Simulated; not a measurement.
# Meshes and cutoff for the phonons of PbSe (Clausthalite, Fm-3m)

Aim: how dense must the meshes and how high the cutoff be for the phonons of PbSe (Clausthalite, Fm-3m)?

Main program and level: unnamed code; DFT PBE, scalar-relativistic, plane waves, PAW.

This is a report of a sequence of runs, with most program output left out.

In doubt: the program warns that the response may not be converged on this k-mesh (steps 6, 7, 8, 9), which bears on the force constants and all frequencies.

## (1) The structure

The structure is cubic, space group Fm-3m (No. 225). The conventional cell has a = 6.218 Å, b = 6.218 Å, c = 6.218 Å, α = 90.00°, β = 90.00°, γ = 90.00°. Nearest to Pb lie 6 Se at 3.11 Å. Nearest to Se lie 6 Pb at 3.11 Å. Farther neighbours and most contacts between anions are not listed.

## (2) Tight relaxation

Phonons need a cell at rest on their own settings, so the relaxation is repeated with tight tolerances on forces and stress on the k mesh and occupations of the first response run.

input.yaml

```yaml
crystal:
  lattice:
    - [0.0, 3.1089438192, 3.1089438192]
    - [3.1089438192, 0.0, 3.1089438192]
    - [3.1089438192, 3.1089438192, 0.0]
  atoms:
    - { symbol: Pb, position: [0.0, 0.0, 0.0] }
    - { symbol: Se, position: [0.5, 0.5, 0.5] }
kpoints:
  mp_grid: { grid: [12, 12, 12] }
hamiltonian:
  xc: pbe
scf:
  occupations: { method: fixed }
output:
  forces: true
  stress: true
  eigenvalues: true
  write_density: true
  write_potential: true
  elf: true
  volumetric_format: npy
relax:
  adjacent_minimum: "off"
  f_tol: 0.001
  max_steps: 60
  cell: { stress_tol: 0.01 }
```

The run is started by

```sh
$ dft run input.yaml --threads 4 --pin off --max-ram 7168MiB --backend cpu --events-out ev --progress --plain --runs-dir out
```

It took 2.6 s on 4 threads of Arm Neoverse V2, shared host; peak memory 0.42 GiB; 9.4 s of CPU time.

Little changed from the start: no atom moved by 0.005 Å and no cell edge by 0.1 %.

This step gave:

* pressure: 0.003609 GPa
* gap on the k-mesh: 0.4331 eV
* volume per atom: 30.05 Å³
* direct gap on mesh: 0.4331 eV

ELF in the ac plane of the conventional cell at fractional y = 0.000, with atoms of Pb and Se within 0.2 Å of it. It is the smooth field of the valence electrons, not physical close to the nuclei.

Ten even steps from '0' (0.01) to '9' (0.78), each cell a mean:
```
02533897469953430
34433799999842453
44311589998631244
32210245665310123
65420122332101345
99841134443213689
99972344345325899
48983352014436996
27983341003436994
79973353124425997
99962245454324899
87631123333112578
43210123332100133
33211367887421133
44422699999842345
13433799789952442
01434897249963430
```
Columns run along a (6.2 Å), rows up along c (6.2 Å), edges of the conventional cell, whose origin can differ from the input's. Atoms in or near the plane, at fractional coordinates: Pb at (0.00, 0.00), Pb at (0.50, 0.50), Se at (0.50, 0.00), Se at (0.00, 0.50).

Electrostatic potential energy in the ac plane of the conventional cell at fractional y = 0.000, with atoms of Pb and Se within 0.2 Å of it. With pseudopotentials it is smooth inside the atoms' cores, unlike the true potential.

Ten even steps from '0' (-32 eV) to '9' (12 eV), each cell a mean:
```
20279855765798501
01589975556899720
46899998778999875
89999999999999998
99999999889999999
78999986557999987
55799851003799865
75589720210589756
76589710320589757
65699830001699855
56899973125899975
89999998778999998
99999999999999999
78999999889999987
13799986557999852
00389965655899610
30179856775798402
```
Columns run along a (6.2 Å; values clipped at the 3rd and 97th percentile), rows up along c (6.2 Å), edges of the conventional cell, whose origin can differ from the input's. Atoms in or near the plane, at fractional coordinates: Pb at (0.00, 0.00), Pb at (0.50, 0.50), Se at (0.50, 0.00), Se at (0.00, 0.50).

Valence density in the ac plane of the conventional cell at fractional y = 0.000, with atoms of Pb and Se within 0.2 Å of it. It is the smooth field of the valence electrons, not physical close to the nuclei.

Ten steps, logarithmic in the rise over the least value, from '_' (0 e/Å³) to '@' (32 e/Å³), each cell a mean:
```
**++--..__..::**@@%%==..____::==**
==--::______..--++==::..____..--==
::..________....::....________..::
..______________..________________
..________________________________
::..__________..::::..________....
==--..______::--====::..____..::==
%%**::..__..--++****==::____..==%%
@@##--..__..--**##**==::__..::++@@
##==::..__..::==**++--..____..--**
--::..______..::----::______....::
....__________......____________..
__________________________________
....__________......____________..
--::..______..::--::..________::--
++==::..__..::==##**--..____..--++
##++--..__..--##@@%%==::....::==**
```
Columns run along a (6.2 Å), rows up along c (6.2 Å), edges of the conventional cell, whose origin can differ from the input's. Atoms in or near the plane, at fractional coordinates: Pb at (0.00, 0.00), Pb at (0.50, 0.50), Se at (0.50, 0.00), Se at (0.00, 0.50).

The forces vanish by symmetry and the pressure is 0.004 GPa, within the tolerances set. The cell now holds 30.05 Å³/atom.

## (3) Response at finite wavevector

Stability and thermal properties need the whole zone. Linear response on a 4×4×4 q mesh gives force constants as far as a supercell of that size would, and the tensors from the zone-centre run are typed in so that the long-range dipole term is interpolated apart.

input.yaml, the sections that differ from step 2:

```yaml
output:
  eigenvalues: true
phonons:
  method: dfpt
  qmesh: [4, 4, 4]
  temperatures: { t_max: 1000, t_step: 50 }
  qpath:
    path:
      - [[0.0, 0.0, 0.0], [0.5, 0.0, 0.5], [0.625, 0.25, 0.625]]
      - [[0.375, 0.375, 0.75], [0.0, 0.0, 0.0], [0.5, 0.5, 0.5], [0.5, 0.25, 0.75], [0.5, 0.0, 0.5]]
    npoints: 10
  non_analytic_term:
    high_frequency_dielectric_tensor: [[20.1446, 0.0, 0.0], [0.0, 20.1446, 0.0], [0.0, 0.0, 20.1446]]
    born_effective_charges:
      - { species: Pb, tensor: [[4.8198, 0.0, 0.0], [0.0, 4.8198, 0.0], [0.0, 0.0, 4.8198]] }
      - { species: Se, tensor: [[-4.8198, 0.0, 0.0], [0.0, -4.8198, 0.0], [0.0, 0.0, -4.8198]] }
    source: "zone-centre run at this cell"
# crystal, kpoints, hamiltonian, scf: as in step 2
# relax: removed
```

Wall time 6.3 min (4 threads); peak memory 4.2 GiB.

This step gave:

```
sum-rule residual before enforcement                    : 3.19e-5 eV/Å²
lowest frequency on the path                            : 0 cm⁻¹
point group                                             : m-3m
highest frequency on the path or at a solved wavevector : 143.6 cm⁻¹
mean frequency                                          : 75.8 cm⁻¹
Debye temperature (second moment)                       : 153 K
logarithmic mean frequency                              : 68.5 cm⁻¹
highest optical mode at the zone centre (no LO-TO term) : 29.98 cm⁻¹
lowest optical zone-centre mode                         : 29.98 cm⁻¹
lowest mode on the q mesh (acoustic modes at Γ apart)   : 27.03 cm⁻¹
zero-point energy per atom                              : 14.1 meV
heat capacity at 300 K                                  : 24.62 J/(mol atoms K)
vibrational entropy at 300 K                            : 52.88 J/(mol atoms K)
```

Frequencies (cm⁻¹) solved at each irreducible wavevector; negative means imaginary. Frequencies by wavevector, by row:

| q in reciprocal lattice units | star | mode 1 | mode 2 | mode 3 | mode 4 | mode 5 | mode 6 |
| --- | --- | --- | --- | --- | --- | --- | --- |
| 0 0 0 | 1 | 0 | 0 | 0 | 30 | 30 | 30 |
| 0 0 0.25 | 8 | 35 | 35 | 62.6 | 96.9 | 96.9 | 142.5 |
| 0 0 -0.5 | 4 | 49.7 | 49.7 | 95.9 | 115 | 115 | 137.3 |
| 0 0.25 0.25 | 6 | 27 | 27 | 60.4 | 60.4 | 70.3 | 126.5 |
| 0 0.25 -0.5 | 24 | 41 | 44.3 | 70.1 | 96.1 | 99.7 | 121.1 |
| 0 0.25 -0.25 | 12 | 38.7 | 46.6 | 73.2 | 83.1 | 111 | 131.7 |
| 0 -0.5 -0.5 | 3 | 30.8 | 30.8 | 42.1 | 64.3 | 64.3 | 78.5 |
| 0.25 -0.5 -0.25 | 6 | 41.3 | 41.3 | 64.6 | 75.8 | 75.8 | 118.8 |

Interpolated from a 4×4×4 q mesh, with the LO-TO term (at Γ the limit along the path; where Γ stands inside the path, tables give the limit on arrival). Phonon branches along the path, in cm⁻¹:

| point | branch 1 | branch 2 | branch 3 | branch 4 | branch 5 | branch 6 |
| --- | --- | --- | --- | --- | --- | --- |
| Γ | 0 | 0 | 0 | 30 | 30 | 132 |
| halfway | 27 | 27 | 60 | 60 | 70 | 126 |
| X | 31 | 31 | 42 | 64 | 64 | 78 |
| halfway | 33 | 42 | 43 | 75 | 80 | 85 |
| U | 39 | 44 | 61 | 80 | 93 | 115 |
| jump to K | 39 | 44 | 61 | 80 | 93 | 115 |
| halfway | 34 | 42 | 71 | 74 | 107 | 138 |
| Γ | 0 | 0 | 0 | 30 | 30 | 132 |
| halfway | 35 | 35 | 63 | 97 | 97 | 142 |
| L | 50 | 50 | 96 | 115 | 115 | 137 |
| halfway | 44 | 46 | 79 | 101 | 104 | 131 |
| W | 41 | 41 | 65 | 76 | 76 | 119 |
| halfway | 37 | 43 | 47 | 74 | 80 | 100 |
| X | 31 | 31 | 42 | 64 | 64 | 78 |

Symmetry leaves 8 wavevectors to solve. The lowest mode among them, the acoustic zeros apart, lies at q = (0, 0.25, 0.25) and is real, 27.0 cm⁻¹.

## (4) Another q mesh, q mesh 2×2×2

The q mesh is changed to 2×2×2, to see how far the force constants must reach.

Changes to input.yaml since step 3:

```diff
@@ -18,3 +18,3 @@
   method: dfpt
-  qmesh: [4, 4, 4]
+  qmesh: [2, 2, 2]
   temperatures: { t_max: 1000, t_step: 50 }
```

Elapsed: 58 s, on 4 threads; peak memory 1.5 GiB.

Numbers from this step:

```
highest frequency on the path or at a solved wavevector : 137.3 cm⁻¹
mean frequency                                          : 75 cm⁻¹
Debye temperature (second moment)                       : 150 K
logarithmic mean frequency                              : 68.9 cm⁻¹
lowest mode on the q mesh (acoustic modes at Γ apart)   : 29.98 cm⁻¹
zero-point energy per atom                              : 13.94 meV
heat capacity at 300 K                                  : 24.64 J/(mol atoms K)
vibrational entropy at 300 K                            : 52.72 J/(mol atoms K)
```

Frequencies (cm⁻¹) solved at each irreducible wavevector; negative means imaginary. Frequencies by wavevector, by row:

| q in reciprocal lattice units | star | mode 1 | mode 2 | mode 3 | mode 4 | mode 5 | mode 6 |
| --- | --- | --- | --- | --- | --- | --- | --- |
| 0 0 0 | 1 | 0 | 0 | 0 | 30 | 30 | 30 |
| 0 0 -0.5 | 4 | 49.7 | 49.7 | 95.9 | 115 | 115 | 137.3 |
| 0 -0.5 -0.5 | 3 | 30.8 | 30.8 | 42.1 | 64.3 | 64.3 | 78.5 |

Interpolated from a 2×2×2 q mesh, rough between the solved points, with the LO-TO term (at Γ the limit along the path; where Γ stands inside the path, tables give the limit on arrival). The phonon branches at the labelled points (cm⁻¹):

| point | branch 1 | branch 2 | branch 3 | branch 4 | branch 5 | branch 6 |
| --- | --- | --- | --- | --- | --- | --- |
| Γ | 0 | 0 | 0 | 30 | 30 | 132 |
| halfway | 41 | 41 | 54 | 76 | 76 | 120 |
| X | 31 | 31 | 42 | 64 | 64 | 78 |
| halfway | 32 | 41 | 45 | 71 | 74 | 83 |
| U | 35 | 51 | 58 | 86 | 93 | 93 |
| jump to K | 35 | 51 | 58 | 86 | 93 | 93 |
| halfway | 33 | 50 | 69 | 90 | 92 | 131 |
| Γ | 0 | 0 | 0 | 30 | 30 | 132 |
| halfway | 37 | 37 | 66 | 83 | 83 | 135 |
| L | 50 | 50 | 96 | 115 | 115 | 137 |
| halfway | 43 | 49 | 79 | 102 | 104 | 118 |
| W | 48 | 49 | 49 | 90 | 91 | 91 |
| halfway | 40 | 41 | 46 | 78 | 78 | 86 |
| X | 31 | 31 | 42 | 64 | 64 | 78 |

The mean frequency is 75.0 cm⁻¹, -0.8 cm⁻¹ against the base run.

The highest branch reaches 137 cm⁻¹ on this path, between Γ and L. No branch goes imaginary on this path.

## (5) Another q mesh, q mesh 3×3×3

The q mesh is changed to 3×3×3, to see how far the force constants must reach.

Changes to input.yaml since step 4:

```diff
@@ -18,3 +18,3 @@
   method: dfpt
-  qmesh: [2, 2, 2]
+  qmesh: [3, 3, 3]
   temperatures: { t_max: 1000, t_step: 50 }
```

The job ended after 2.8 min (4 threads; peak memory 2.5 GiB; 11 min of CPU time).

Numbers from this step:

| Property | Result |
| --- | --- |
| lowest frequency on the path | -11.74 cm⁻¹ |
| highest frequency on the path or at a solved wavevector | 143 cm⁻¹ |

## (6) Another k mesh, k-mesh 4×4×4, q mesh 2×2×2

The k mesh is changed to 4×4×4 on a small fixed q mesh, to find the coarsest that serves.

input.yaml, the sections that differ from step 5:

```yaml
kpoints:
  mp_grid: { grid: [4, 4, 4] }
phonons:
  method: dfpt
  dielectric: true
  rigid_motions: translations
  qmesh: [2, 2, 2]
  temperatures: { t_max: 1000, t_step: 50 }
  qpath:
    path:
      - [[0.0, 0.0, 0.0], [0.5, 0.0, 0.5], [0.625, 0.25, 0.625]]
      - [[0.375, 0.375, 0.75], [0.0, 0.0, 0.0], [0.5, 0.5, 0.5], [0.5, 0.25, 0.75], [0.5, 0.0, 0.5]]
    npoints: 10
# crystal, hamiltonian, scf, output: as in step 5
```

Run time: 23 s. Hardware: 4 threads; peak memory 0.72 GiB.

The run finished; it serves as a test, and its numbers are not taken as the result.

## (7) Another k mesh, k-mesh 6×6×6, q mesh 2×2×2

The k mesh is changed to 6×6×6 on a small fixed q mesh, to find the coarsest that serves.

Changes to input.yaml since step 6:

```diff
@@ -9,3 +9,3 @@
 kpoints:
-  mp_grid: { grid: [4, 4, 4] }
+  mp_grid: { grid: [6, 6, 6] }
 hamiltonian:
```

The job ended after 28 s (4 threads; peak memory 0.71 GiB; 1.8 min of CPU time).

The run finished; it serves as a test, and its numbers are not taken as the result.

## (8) Another k mesh, k-mesh 8×8×8, q mesh 2×2×2

The k mesh is changed to 8×8×8 on a small fixed q mesh, to find the coarsest that serves.

Changes to input.yaml since step 7:

```diff
@@ -9,3 +9,3 @@
 kpoints:
-  mp_grid: { grid: [6, 6, 6] }
+  mp_grid: { grid: [8, 8, 8] }
 hamiltonian:
```

Wall time 39 s (4 threads); peak memory 0.76 GiB.

The highest optical mode at the zone centre (no LO-TO term) is 24.8 cm⁻¹, -5.2 cm⁻¹ against the base run.

The log warns of the k mesh: “the force constants stand on the 8×8×8 k-mesh, whose period is 10.01 times the interband length at k = (0.0000, 0.0000, -0.5000), direct gap 0.433 eV, under 14: take them and everything formed from them as unconverged”.

## (9) Another k mesh, q mesh 2×2×2

The k mesh is changed to 12×12×12 on a small fixed q mesh, to find the coarsest that serves.

Changes to input.yaml since step 8:

```diff
@@ -9,3 +9,3 @@
 kpoints:
-  mp_grid: { grid: [8, 8, 8] }
+  mp_grid: { grid: [12, 12, 12] }
 hamiltonian:
```

The job ended after 99 s (4 threads; peak memory 1.5 GiB).

The highest optical mode at the zone centre (no LO-TO term) is 30.0 cm⁻¹, +0.0 cm⁻¹ against the base run.

The log warns of the k mesh: “the force constants stand on the 12×12×12 k-mesh, whose period is 11.70 times the interband length at k = (0.0000, 0.0000, -0.5000), direct gap 0.433 eV, under 14: take them and everything formed from them as unconverged”.

## (10) Another cutoff, cutoff 170 eV, q mesh 2×2×2

The cutoff is set to 170 eV on a small fixed q mesh.

Changes to input.yaml since step 9:

```diff
@@ -18,4 +18,2 @@
   method: dfpt
-  dielectric: true
-  rigid_motions: translations
   qmesh: [2, 2, 2]
@@ -27 +25,3 @@
     npoints: 10
+basis:
+  ecutwfc: 170
```

Wall time 36 s (4 threads); peak memory 0.93 GiB.

The run finished; it serves as a test, and its numbers are not taken as the result.

## (11) Another cutoff, cutoff 230 eV, q mesh 2×2×2

The cutoff is set to 230 eV on a small fixed q mesh.

Changes to input.yaml since step 10:

```diff
@@ -26,2 +26,2 @@
 basis:
-  ecutwfc: 170
+  ecutwfc: 230
```

Wall time 1.9 min (4 threads); peak memory 2.1 GiB.

The run finished; it serves as a test, and its numbers are not taken as the result.

## (12) Another cutoff, cutoff 290 eV, q mesh 2×2×2

The cutoff is set to 290 eV on a small fixed q mesh.

Changes to input.yaml since step 11:

```diff
@@ -26,2 +26,2 @@
 basis:
-  ecutwfc: 230
+  ecutwfc: 290
```

Elapsed: 2 min, on 4 threads; peak memory 2.3 GiB; 7.6 min of CPU time.

The run finished; it serves as a test, and its numbers are not taken as the result.

## (13) Another cutoff, cutoff 360 eV, q mesh 2×2×2

The cutoff is set to 360 eV on a small fixed q mesh.

Changes to input.yaml since step 12:

```diff
@@ -26,2 +26,2 @@
 basis:
-  ecutwfc: 290
+  ecutwfc: 360
```

The job ended after 97 s (4 threads; peak memory 1.8 GiB; 6.2 min of CPU time).

Frequencies (cm⁻¹) solved at each irreducible wavevector; negative means imaginary. Frequencies by wavevector, by row:

| q in reciprocal lattice units | star | mode 1 | mode 2 | mode 3 | mode 4 | mode 5 | mode 6 |
| --- | --- | --- | --- | --- | --- | --- | --- |
| 0 0 0 | 1 | 0 | 0 | 0 | 30 | 30 | 30 |
| 0 0 -0.5 | 4 | 49.7 | 49.7 | 95.9 | 115 | 115 | 137.3 |
| 0 -0.5 -0.5 | 3 | 30.8 | 30.8 | 42.1 | 64.3 | 64.3 | 78.5 |

The highest optical mode at the zone centre (no LO-TO term) is 30.0 cm⁻¹, +0.0 cm⁻¹ against the base run.

## (14) Another cutoff, cutoff 550 eV, q mesh 2×2×2

The cutoff is set to 550 eV on a small fixed q mesh.

Changes to input.yaml since step 13:

```diff
@@ -26,2 +26,2 @@
 basis:
-  ecutwfc: 360
+  ecutwfc: 550
```

The job ended after 2.5 min (4 threads; peak memory 2 GiB; 9.8 min of CPU time).

Frequencies (cm⁻¹) solved at each irreducible wavevector; negative means imaginary. Frequencies by wavevector, by row:

| q in reciprocal lattice units | star | mode 1 | mode 2 | mode 3 | mode 4 | mode 5 | mode 6 |
| --- | --- | --- | --- | --- | --- | --- | --- |
| 0 0 0 | 1 | 0 | 0 | 0 | 29.9 | 29.9 | 29.9 |
| 0 0 -0.5 | 4 | 49.7 | 49.7 | 95.9 | 115 | 115 | 137.3 |
| 0 -0.5 -0.5 | 3 | 30.8 | 30.8 | 42.1 | 64.3 | 64.3 | 78.4 |

The highest optical mode at the zone centre (no LO-TO term) is 29.9 cm⁻¹, -0.0 cm⁻¹ against the base run.

## (15) Outcome

| Quantity | Value |
| --- | --- |
| mean frequency, q mesh 2×2×2 | 75.0 cm⁻¹ |
| highest optical mode at the zone centre (no LO-TO term), k-mesh 4×4×4 | -64.4 cm⁻¹ |
| highest optical mode at the zone centre (no LO-TO term), k-mesh 6×6×6 | -10.5 cm⁻¹ |
| highest optical mode at the zone centre (no LO-TO term), k-mesh 8×8×8 | 24.8 cm⁻¹ |
| highest optical mode at the zone centre (no LO-TO term), k-mesh 12×12×12 | 30.0 cm⁻¹ |
| highest optical mode at the zone centre (no LO-TO term), cutoff 170 eV | 125 cm⁻¹ |
| highest optical mode at the zone centre (no LO-TO term), cutoff 230 eV | 46.7 cm⁻¹ |
| highest optical mode at the zone centre (no LO-TO term), cutoff 290 eV | 36.0 cm⁻¹ |
| highest optical mode at the zone centre (no LO-TO term), cutoff 360 eV | 30.0 cm⁻¹ |
| highest optical mode at the zone centre (no LO-TO term), cutoff 550 eV | 29.9 cm⁻¹ |

In words: Over the whole q mesh series, coarse runs included, the lowest frequency on the path runs from -11.7 to 0.0 cm⁻¹; the two finest runs still differ by up to 11.7 cm⁻¹, so convergence is not shown. Over the whole k mesh series, coarse runs included, the lowest mode on the q mesh (acoustic modes at Γ apart) runs from -64.4 to 30.0 cm⁻¹; the two finest runs still differ by up to 5.2 cm⁻¹ in a solved mode, so convergence is not shown. Over the whole cutoff series, coarse runs included, the lowest mode on the q mesh (acoustic modes at Γ apart) runs from 29.9 to 56.2 cm⁻¹; from 360 eV on all solved modes stay within 0.1 cm⁻¹ of the finest run (550 eV), against a tolerance of 1.4. All runs share the cell relaxed at the base settings, which is not exactly at rest under another k mesh or cutoff. Spin-orbit coupling is left out, which can matter for the heavy elements here. These are harmonic frequencies at zero temperature: anharmonic shifts, linewidths and thermal expansion are left out.

[Logs are printed without paths, hosts, clocks, repeated set-up lines and the standing remarks that a program may print on its own settings, such as how far it seeks lower states.]

[Hosts, paths, dates, database ids (printed as entryN), source tags and the programs' standing remarks are cut or masked in the printed files.]
